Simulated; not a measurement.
# Collinear magnetic orders of GdTlSe2

Aim: find out whether GdTlSe2 carries moments, and which collinear order costs least.

Calculated with an electronic-structure code; PBEsol with U = 6 eV on Gd f; plane-wave spin-polarised DFT, collinear, default PAW files, self-consistent single point.

In doubt: couplings from runs with rigid moments are approximate, which bears on exchange couplings and what follows from them.

**1. The starting structure**

Symmetry: R-3m, No. 166, trigonal system. Conventional cell: a = 4.216 Å, b = 4.216 Å, c = 23.176 Å, α = 90.00°, β = 90.00°, γ = 120.00°. Gd has 6 Se at 2.91 Å nearest. Tl has 6 Se at 3.33 Å nearest. Nearest to Se lie 3 Gd at 2.91 Å and 3 Tl at 3.33 Å. Farther neighbours and most contacts between anions are not listed.

Structure file:

```cif
data_structure
_symmetry_space_group_name_H-M 'P 1'
_symmetry_Int_Tables_number 1
_cell_length_a 8.0996
_cell_length_b 8.0996
_cell_length_c 8.0996
_cell_angle_alpha 30.168
_cell_angle_beta 30.168
_cell_angle_gamma 30.168
_cell_volume 118.89
loop_
_atom_site_label
_atom_site_type_symbol
_atom_site_fract_x
_atom_site_fract_y
_atom_site_fract_z
_atom_site_occupancy
Gd1 Gd 0.50000 0.50000 0.50000 1
Tl2 Tl 0.00000 0.00000 0.00000 1
Se3 Se 0.76468 0.76468 0.76468 1
Se4 Se 0.23532 0.23532 0.23532 1
```

**2. Order 1, typed as ferro +**

A self-consistent run from these starting moments shows which magnetic state they lead to.

All moments start parallel, the simplest order.

input.yaml

```yaml
crystal:
  lattice:
    - [2.1077795428, 1.2169270864, 7.7252867601]
    - [-2.1077795428, 1.2169270864, 7.7252867601]
    - [0.0, -2.4338541729, 7.7252867601]
  atoms:
    - { symbol: Gd, position: [0.5, 0.5, 0.5], spin: 7.0 }
    - { symbol: Tl, position: [0.0, 0.0, 0.0] }
    - { symbol: Se, position: [0.76467572, 0.76467572, 0.76467572] }
    - { symbol: Se, position: [0.23532428, 0.23532428, 0.23532428] }
magnetization:
  spin_polarized: true
kpoints:
  mp_grid: { grid: [6, 6, 6] }
hamiltonian:
  xc: pbesol
  hubbard: { sites: [{ species: Gd, l: f, u_eff: 6.0 }] }
scf:
  occupations: { method: fermi_dirac, width: 0.02 }
  lower_state_search: "off"
checkpoint:
  write: ground.run
  compress: false
  write_wavefunctions: false
  write_every: 100000
```

On the command line:

```console
dft run input.yaml --threads 2 --pin off --max-ram 5120MiB --backend cpu --events-out ev --progress --plain --runs-dir out
```

Numbers of over 12 decimals in the logs are rounded to 6 here.

What it wrote:

```text
basis.fft_grid_basis auto: the FFT boxes are laid along the combinations [[1, 0, -1], [0, 1, -1], [0, 0, 1]] of the cell's own vectors, 4.216, 4.216 and 8.100 Å long. The dense box has 30×30×60 points. Along the cell's own vectors, as sized, it would have 60×60×60, 4.00 times as many. Of the 12 symmetry operations that the crystal satisfies within crystal.symmetry.tolerance (time reversal apart; of a slab, those that [...]
Gd: projections on atomic orbitals take those of the free atom [Kr 4d10] 4f7 5s2 5p6 5d1 6s2, of charge +0.00 (hamiltonian.pseudopotentials.projection_atoms); the dataset's partial waves leave at most 2.5e-4 of an orbital's norm unspanned inside its sphere
Tl: projections on atomic orbitals take those of the free atom [Xe 4f14] 5d10 6s2 6p1, of charge +0.00 (hamiltonian.pseudopotentials.projection_atoms); the dataset's partial waves leave at most 3.0e-5 of an orbital's norm unspanned inside its sphere
Se: projections on atomic orbitals take those of the free atom [Ar] 3d10 4s2 4p4, of charge +0.00 (hamiltonian.pseudopotentials.projection_atoms); the dataset's partial waves leave at most 2.3e-6 of an orbital's norm unspanned inside its sphere
Engine: dft, aarch64-unknown-linux-gnu
Pseudopotentials: kind: paw
Pseudopotential: Gd, paw, valence charge 18, recommended cutoff 420 eV (normal), Gd.paw
Pseudopotential: Tl, paw, valence charge 13, recommended cutoff 420 eV (normal), Tl.paw
Pseudopotential: Se, paw, valence charge 16, recommended cutoff 420 eV (normal), Se.paw
Functional definition: PBEsol
  exchange = pbesol_x
  correlation = pbesol_c
Crystal: 4 atoms, lattice volume = 118.893 Å³
Basis set: ecut = 420 eV, 2305 PW (Γ), FFT grids on a1−a3, a2−a3, a3
Bands: 42, of which v1, the nominal top of the filled ones, is band 32 counted from 1 (31 counted from 0)
Symmetry: 12 space group operations
Space group: R-3m (ITA 166), of the structure as read, at distance tolerance 4.9e-5 Å
Magnetic group: BNS 166.97 (UNI 1327), of the structure as read, at distance tolerance 4.9e-5 Å
k-points: 32 of 216
Non-local potential: Gd, projectors of the file, l = 0: 3, l = 1: 2, l = 2: 2, l = 3: 3
Non-local potential: Tl, projectors of the file, l = 0: 2, l = 1: 2, l = 2: 2, l = 3: 1
Non-local potential: Se, projectors of the file, l = 0: 2, l = 1: 2, l = 2: 3, l = 3: 1
PAW form: soft (Blöchl's): semilocal exchange-correlation on the pseudo side does not see the compensation charge
PAW frozen core: Gd, regenerated for the run's functional, and the local potential with it (the file was generated under x = pbe(κ = 0.804, μ = 0.219515), c = pbe(β = 0.066725))
PAW frozen core: Tl, regenerated for the run's functional, and the local potential with it (the file was generated under x = pbe(κ = 0.804, μ = 0.219515), c = pbe(β = 0.066725))
PAW frozen core: Se, regenerated for the run's functional, and the local potential with it (the file was generated under x = pbe(κ = 0.804, μ = 0.219515), c = pbe(β = 0.066725))
PAW one-centre angular grid: Gd, 590 points (default); XC on 64 Gauss nodes
PAW one-centre angular grid: Tl, 590 points (default); XC on 64 Gauss nodes
PAW one-centre angular grid: Se, 590 points (default); XC on 64 Gauss nodes
Initial density: superposition of atomic densities (chi_scale 0.1, normalization cell, long waves kept (reshape's long-wave potential 0.15 eV rms))
Starting moments: Σ|m| = 7 μB on 1 of 4 sites
Initial wavefunctions: pseudopotential atomic-orbital guess
Functional: x = pbesol(κ = 0.804, μ = 0.123457), c = pbesol(β = 0.046)
SCF iter   1: F=—  HF=-31382.105606 eV  |F-HF|=—  |Δ(HF+E_count)|=         —  Δρ=3.07e-1 (↑1.50e-1 ↓3.07e-1)  dr2=3.62e2  dr2_m=9.47e0  M=2.755 μB ∫|m|=2.765 μB  β_m=0.30  ethr=3.10e-3  ⟨swp⟩=5.9  Hψ=9411  notcnv=0
preconditioner: auto → Kerker (q_TF=auto, 2.454 Å⁻¹)  [metal: Δε(μ)=0.002 eV  Ē_g=10.039 eV  σ=0.020 eV  W_gap=0.02  n_scr=30 (ndim 8)  ℏωp=21.0 eV  f_vac=0.009  D(μ)=29.23/eV (n_scr^D=610)]
spin=Collinear: Kerker preconditioning applied to the charge; magnetization (m = ρ↑ − ρ↓) channel mixes plain (no charge-response kernel on spin).
SCF iter   2: F=—  HF=-31416.606141 eV  |F-HF|=—  |Δ(HF+E_count)|=    3.45e1  Δρ=4.41e-1 (↑4.41e-1 ↓2.30e-1)  dr2=5.22e2  dr2_m=1.40e1  M=1.400 μB ∫|m|=1.500 μB  β_m=0.30  ethr=3.10e-3  ⟨swp⟩=10.2  Hψ=10941  notcnv=0  defer=231
SCF iter   3: F=—  HF=-31373.731644 eV  |F-HF|=—  |Δ(HF+E_count)|=    4.29e1  Δρ=2.17e-1 (↑1.62e-1 ↓2.17e-1)  dr2=5.87e0  dr2_m=3.87e1  M=7.000 μB ∫|m|=7.298 μB  β_m=1.00  ethr=3.10e-3  ⟨swp⟩=5.4  Hψ=7815  notcnv=0  defer=129
SCF iter   4: F=—  HF=-31365.553500 eV  |F-HF|=—  |Δ(HF+E_count)|=    8.18e0  Δρ=2.22e-2 (↑1.54e-2 ↓2.22e-2)  dr2=3.25e0  dr2_m=2.34e-1  M=6.989 μB ∫|m|=7.167 μB  β_m=1.00  ethr=3.10e-3  ⟨swp⟩=4.3  Hψ=7152  notcnv=0  defer=266
SCF iter   5: F=—  HF=-31374.580059 eV  |F-HF|=—  |Δ(HF+E_count)|=    9.03e0  Δρ=1.72e-1 (↑2.92e-2 ↓1.72e-1)  dr2=5.60e1  dr2_m=5.88e0  M=4.991 μB ∫|m|=5.075 μB  β_m=0.30  ethr=3.10e-3  ⟨swp⟩=4.5  Hψ=6335  notcnv=0  defer=253
SCF iter   6: F=—  HF=-31374.629856 eV  |F-HF|=—  |Δ(HF+E_count)|=   4.98e-2  Δρ=4.93e-2 (↑4.03e-2 ↓4.93e-2)  dr2=7.20e-1  dr2_m=2.13e0  M=7.000 μB ∫|m|=7.140 μB  β_m=1.00  ethr=3.10e-3  ⟨swp⟩=4.7  Hψ=6430  notcnv=0  defer=108
SCF iter   7: F=—  HF=-31374.849036 eV  |F-HF|=—  |Δ(HF+E_count)|=   2.19e-1  Δρ=6.73e-3 (↑4.23e-3 ↓6.73e-3)  dr2=3.25e-1  dr2_m=4.20e-3  M=7.000 μB ∫|m|=7.200 μB  β_m=1.00  ethr=1.14e-3  ⟨swp⟩=2.8  Hψ=5045  notcnv=0  defer=156
SCF iter   8: F=—  HF=-31376.084747 eV  |F-HF|=—  |Δ(HF+E_count)|=    1.24e0  Δρ=6.48e-3 (↑6.48e-3 ↓6.11e-3)  dr2=2.19e-1  dr2_m=8.83e-4  M=7.000 μB ∫|m|=7.229 μB  β_m=0.30  ethr=5.16e-4  ⟨swp⟩=4.1  Hψ=5793  notcnv=0  defer=153
Mixer restart at iter 8: flushing history
spin-set hold released at iteration 8 (site moments contracting): the magnetisation degrees of freedom join the quasi-Newton model from the next iteration; the mixer history was flushed
SCF iter   9: F=—  HF=-31376.652218 eV  |F-HF|=—  |Δ(HF+E_count)|=   5.67e-1  Δρ=4.68e-3 (↑4.68e-3 ↓4.48e-3)  dr2=1.22e-1  dr2_m=5.12e-4  M=7.000 μB ∫|m|=7.226 μB  β_m=0.65  ethr=3.48e-4  ⟨swp⟩=2.7  Hψ=4701  notcnv=0  defer=159
SCF iter  10: F=—  HF=-31377.274237 eV  |F-HF|=—  |Δ(HF+E_count)|=   6.22e-1  Δρ=2.73e-3 (↑2.73e-3 ↓6.88e-4)  dr2=1.02e-2  dr2_m=1.66e-3  M=7.000 μB ∫|m|=7.219 μB  β_m=0.56  ethr=1.94e-4  ⟨swp⟩=4.5  Hψ=5824  notcnv=0  defer=147
SCF iter  11: F=—  HF=-31377.259603 eV  |F-HF|=—  |Δ(HF+E_count)|=   1.46e-2  Δρ=5.52e-4 (↑5.24e-4 ↓5.52e-4)  dr2=1.13e-3  dr2_m=1.11e-4  M=7.000 μB ∫|m|=7.221 μB  β_m=0.78  ethr=1.62e-5  ⟨swp⟩=4.4  Hψ=6284  notcnv=0  defer=146
SCF iter  12: F=—  HF=-31377.260124 eV  |F-HF|=—  |Δ(HF+E_count)|=   5.21e-4  Δρ=2.27e-4 (↑2.27e-4 ↓2.20e-4)  dr2=3.93e-4  dr2_m=6.39e-6  M=7.000 μB ∫|m|=7.222 μB  β_m=0.89  ethr=1.80e-6  ⟨swp⟩=2.2  Hψ=4689  notcnv=0  defer=146
SCF iter  13: F=—  HF=-31377.260222 eV  |F-HF|=—  |Δ(HF+E_count)|=   9.81e-5  Δρ=8.13e-5 (↑7.85e-5 ↓8.13e-5)  dr2=7.50e-5  dr2_m=1.86e-7  M=7.000 μB ∫|m|=7.223 μB  β_m=0.94  ethr=6.23e-7  ⟨swp⟩=2.0  Hψ=4478  notcnv=0  defer=146
SCF iter  14: F=—  HF=-31377.260227 eV  |F-HF|=—  |Δ(HF+E_count)|=   5.13e-6  Δρ=3.99e-5 (↑3.99e-5 ↓3.87e-5)  dr2=2.28e-5  dr2_m=2.42e-8  M=7.000 μB ∫|m|=7.223 μB  β_m=0.88  ethr=1.19e-7  ⟨swp⟩=2.0  Hψ=4944  notcnv=0  defer=146
SCF iter  15: F=—  HF=-31377.260221 eV  |F-HF|=—  |Δ(HF+E_count)|=   6.63e-6  Δρ=2.35e-5 (↑2.20e-5 ↓2.35e-5)  dr2=8.97e-6  dr2_m=3.78e-9  M=7.000 μB ∫|m|=7.223 μB  β_m=0.94  ethr=3.61e-8  ⟨swp⟩=2.0  Hψ=4564  notcnv=0  defer=146
SCF iter  16: F=—  HF=-31377.260219 eV  |F-HF|=—  |Δ(HF+E_count)|=   1.16e-6  Δρ=6.57e-6 (↑6.40e-6 ↓6.57e-6)  dr2=1.72e-6  dr2_m=5.26e-10  M=7.000 μB ∫|m|=7.223 μB  β_m=0.97  ethr=1.42e-8  ⟨swp⟩=2.0  Hψ=3019  notcnv=0  defer=146
SCF iter  17: F=—  HF=-31377.260219 eV  |F-HF|=—  |Δ(HF+E_count)|=   2.08e-7  Δρ=3.46e-6 (↑3.46e-6 ↓2.96e-6)  dr2=3.47e-7  dr2_m=1.04e-9  M=7.000 μB ∫|m|=7.223 μB  β_m=0.99  ethr=2.73e-9  ⟨swp⟩=2.0  Hψ=3879  notcnv=0  defer=146
SCF iter  18: F=-31377.260219 eV  HF=-31377.260219 eV  |F-HF|=1.15e-9  |Δ(HF+E_count)|=   6.36e-8  Δρ=9.50e-7 (↑9.06e-7 ↓9.50e-7)  dr2=8.03e-9  dr2_m=4.06e-11  M=7.000 μB ∫|m|=7.223 μB  ethr=1.59e-10  ⟨swp⟩=11.6  Hψ=9959  notcnv=0
SCF 1 converged in 18 iterations: F = -31377.260219 eV  dr2 = 8.03e-9
  greatest PAW one-centre occupation: 1.000 electrons in one spin orbital (limit 2), on the Se atom at site 3 (counted from 0), in its partial waves of l = 2
SCF converged after 18 iterations
Magnetization: 7.0000 μB (35.0000 up, 28.0000 down)
Absolute magnetization: 7.2187 μB (∫|ρ↑−ρ↓|, with the PAW one-centre terms)
Spin contamination: 0.0128 ħ² per cell (⟨S²⟩ above its minimum at these occupations)
Per-site moments (μB) at R_I (Å): [(7.009748, 1.199486), (-0.00773347, 1.373266), (-0.038914, 1.199486), (-0.038914, 1.199486)]
Free energy (F): -31377.260219 eV
Harris-Foulkes:  -31377.260219 eV  (|F-HF|=1.15e-9)
Internal energy: -31377.260219 eV  (E = F + TS)
E sigma→0 (E₀):  -31377.260219 eV
Fermi energy:    9.283008 eV
--- Per-component energies (eV) ---
  E_band       = -864.071973
  E_kinetic    = 972.819597
  E_local      = -8675.359543  (includes V_loc(G=0)·N_el)
  E_nonlocal   = -577.599728
  E_hartree    = 3983.417313
  E_xc         = -668.683816
  E_vxc        = -592.488977  (∫ρ·V_xc dr)
  E_hubbard    = 0.108286  (on-site DFT+U / exact-exchange correction)
  E_vhub       = -20.878057  (the Hubbard potential's part of the band-sum identity)
  E_paw        = -20095.970510  (= ΣΔE_a)
  E_vpaw       = 62.603026  (= ΣTr[D̂ρ^β])
  E_aug_tail   = -0.001131  (compensation charges beyond the density's cutoff)
  E_ewald      = -6318.707022
  E_core_change = 2.716337  (= ΣΔE_core)
  E_smearing   = -0.000000  (= −TS)
  E_closure    = -0.000000  (closes the sum)
  Σ components = -31377.260219   (vs F -31377.260219, Δ=0.00e0)
Occupation matrices written to <dir>
```

Wall time 21 s (2 threads of Arm Neoverse V1, shared host); peak memory 0.63 GiB.

The column dr2 measures how far the density is from self-consistency, as an energy; F and HF (Harris–Foulkes) agree once it is small.

Site moment by atom:

```
atom  site moment (μB)
 Gd1              7.01
 Tl2             -0.01
 Se3             -0.04
 Se4             -0.04
```

The run ends ferromagnetic, with moments up to 7.01 μB.

**3. Run 2 (antiferro q=(0,0,1/2) +−)**

Wavevectors q are in fractions of the reciprocal vectors of the first cell as typed.

Now an order with opposed moments, at the same cutoff and smearing.

The cell is doubled to 8 atoms to hold this order.

input.yaml, the sections that differ from step 2:

```yaml
crystal:
  lattice:
    - [2.1077795428, 1.2169270864, 7.7252867601]
    - [-2.1077795428, 1.2169270864, 7.7252867601]
    - [0.0, -4.8677083458, 15.4505735202]
  atoms:
    - { symbol: Gd, position: [0.5, 0.5, 0.25], spin: 7.0 }
    - { symbol: Gd, position: [0.5, 0.5, 0.75], spin: -7.0 }
    - { symbol: Tl, position: [0.0, 0.0, 0.0] }
    - { symbol: Tl, position: [0.0, 0.0, 0.5] }
    - { symbol: Se, position: [0.76467572, 0.76467572, 0.38233786] }
    - { symbol: Se, position: [0.76467572, 0.76467572, 0.88233786] }
    - { symbol: Se, position: [0.23532428, 0.23532428, 0.11766214] }
    - { symbol: Se, position: [0.23532428, 0.23532428, 0.61766214] }
kpoints:
  mp_grid: { grid: [6, 6, 3] }
# magnetization, hamiltonian, scf, checkpoint: as in step 2
```

What it wrote:

```text
[...]
Crystal: 8 atoms, lattice volume = 237.786 Å³
Basis set: ecut = 420 eV, 4647 PW (Γ), FFT grids on a1−a2, a2, −a1−a2+a3
Bands: 84, of which v1, the nominal top of the filled ones, is band 63 counted from 1 (62 counted from 0)
Symmetry: 4 space group operations
[...]
k-points: 34 of 108
[...]
Starting moments: Σ|m| = 14 μB on 2 of 8 sites
Starting magnetic order: antiferromagnet; a translation exchanges its spin sublattices: spin-degenerate at every k-point
[...]
SCF iter   1: F=—  HF=-62764.294781 eV  |F-HF|=—  |Δ(HF+E_count)|=         —  Δρ=2.40e-1 (↑2.40e-1 ↓2.40e-1)  dr2=7.18e2  dr2_m=1.84e1  M=0.000 μB ∫|m|=5.152 μB  β_m=0.30  ethr=3.10e-3  ⟨swp⟩=5.0  Hψ=9727  notcnv=0  defer=15
[...]
SCF iter  19: F=-62754.524115 eV  HF=-62754.524115 eV  |F-HF|=1.16e-8  |Δ(HF+E_count)|=   2.51e-8  Δρ=1.21e-6 (↑1.21e-6 ↓1.21e-6)  dr2=3.07e-8  dr2_m=5.64e-11  M=0.000 μB ∫|m|=14.369 μB  ethr=7.94e-11  ⟨swp⟩=13.1  Hψ=15009  notcnv=0
SCF 1 converged in 19 iterations: F = -62754.524115 eV  dr2 = 3.07e-8
[...]
SCF converged after 19 iterations
Magnetization: 0.0000 μB (63.0000 up, 63.0000 down)
Absolute magnetization: 14.3681 μB (∫|ρ↑−ρ↓|, with the PAW one-centre terms)
[...]
Per-site moments (μB) at R_I (Å): [(7.015018, 1.199486), (-7.015018, 1.199486), (4.2825550928630014e-16, 1.373266), (-4.278683402353187e-16, 1.373266), (-0.012296, 1.199486), (0.012296, 1.199486), (-0.012296, 1.199486), (0.012296, 1.199486)]
Free energy (F): -62754.524115 eV
[...]
Internal energy: -62754.524115 eV  (E = F + TS)
E sigma→0 (E₀):  -62754.524115 eV
Fermi energy:    9.324761 eV
[...]
Occupation matrices written to <dir>
```

The job ended after 51 s (2 threads; peak memory 1.4 GiB).

Site moment by atom:

```csv
atom,site moment (μB)
Gd1,7.02
Gd2,-7.02
Tl3,0.00
Tl4,0.00
Se5,-0.01
Se6,0.01
Se7,-0.01
Se8,0.01
```

The run ends antiferromagnetic, with moments up to 7.02 μB, 0.460 meV an atom below the first run in free energy.

**4. Ranking**

Lowest of the starts tried; no proof of the ground state. Ranking, by row:

```csv
typed order,final state,order kept,energy over the lowest (meV an atom),energy (meV a magnetic atom),largest moment (μB),net moment (μB a cell),atoms
"antiferro q=(0,0,1/2) +-",antiferromagnetic,yes,0,0,7.015,0,8
ferro +,ferromagnetic,yes,0.46,1.838,7.01,7,4
```

**5. Outcome**

* lowest state found: antiferromagnetic (typed antiferro q=(0,0,1/2) +−)
* largest site moment in that state: 7.02 μB
* net moment a cell in that state: 0 μB
* next state: ferromagnetic, 1.84 meV a magnetic atom higher

Of the runs that finished, the antiferromagnetic state from the start «antiferro q=(0,0,1/2) +−» lies lowest, with moments up to 7.02 μB, 1.8 meV a magnetic atom below the next, a ferromagnetic state. The two lowest states lie so close that the mesh, the functional or spin–orbit coupling could swap them. The moments on Gd change by no more than 1 % between the orders, so they keep their size. A coupling run on the lowest state with moments reads a negative rotation (-0.29 meV a cell at q = (0.17, -0.17, 0.00) of its cell, a point of a coarse mesh), so another order, collinear or not, may lie lower; for orders in the ranking the self-consistent energies outweigh this reading.

**Limits.** Only 2 distinct collinear end states were compared; further patterns, canted and longer-period orders are not in the ranking. The cell is a computed entry of a database, at its computed volume; whether it is the phase that this substance takes at low temperature was not checked, so the results belong to this structure alone. The program's own search for lower states was off in the run that this rests on. The 4f shell is half filled, so it carries no orbital moment to first order.

[Logs and program files are shortened in this print: banners, set-up blocks, solver, clock and traceback lines can be left out without a mark of their own.]

[Logs are printed without paths, hosts, clocks, repeated set-up lines and the standing remarks that a program may print on its own settings, such as how far it seeks lower states.]

[Hosts, paths, dates, database ids (printed as entryN), source tags and the programs' standing remarks are cut or masked in the printed files.]

[Where a cell is said to come from a database of computed structures, the database is the Materials Project.]
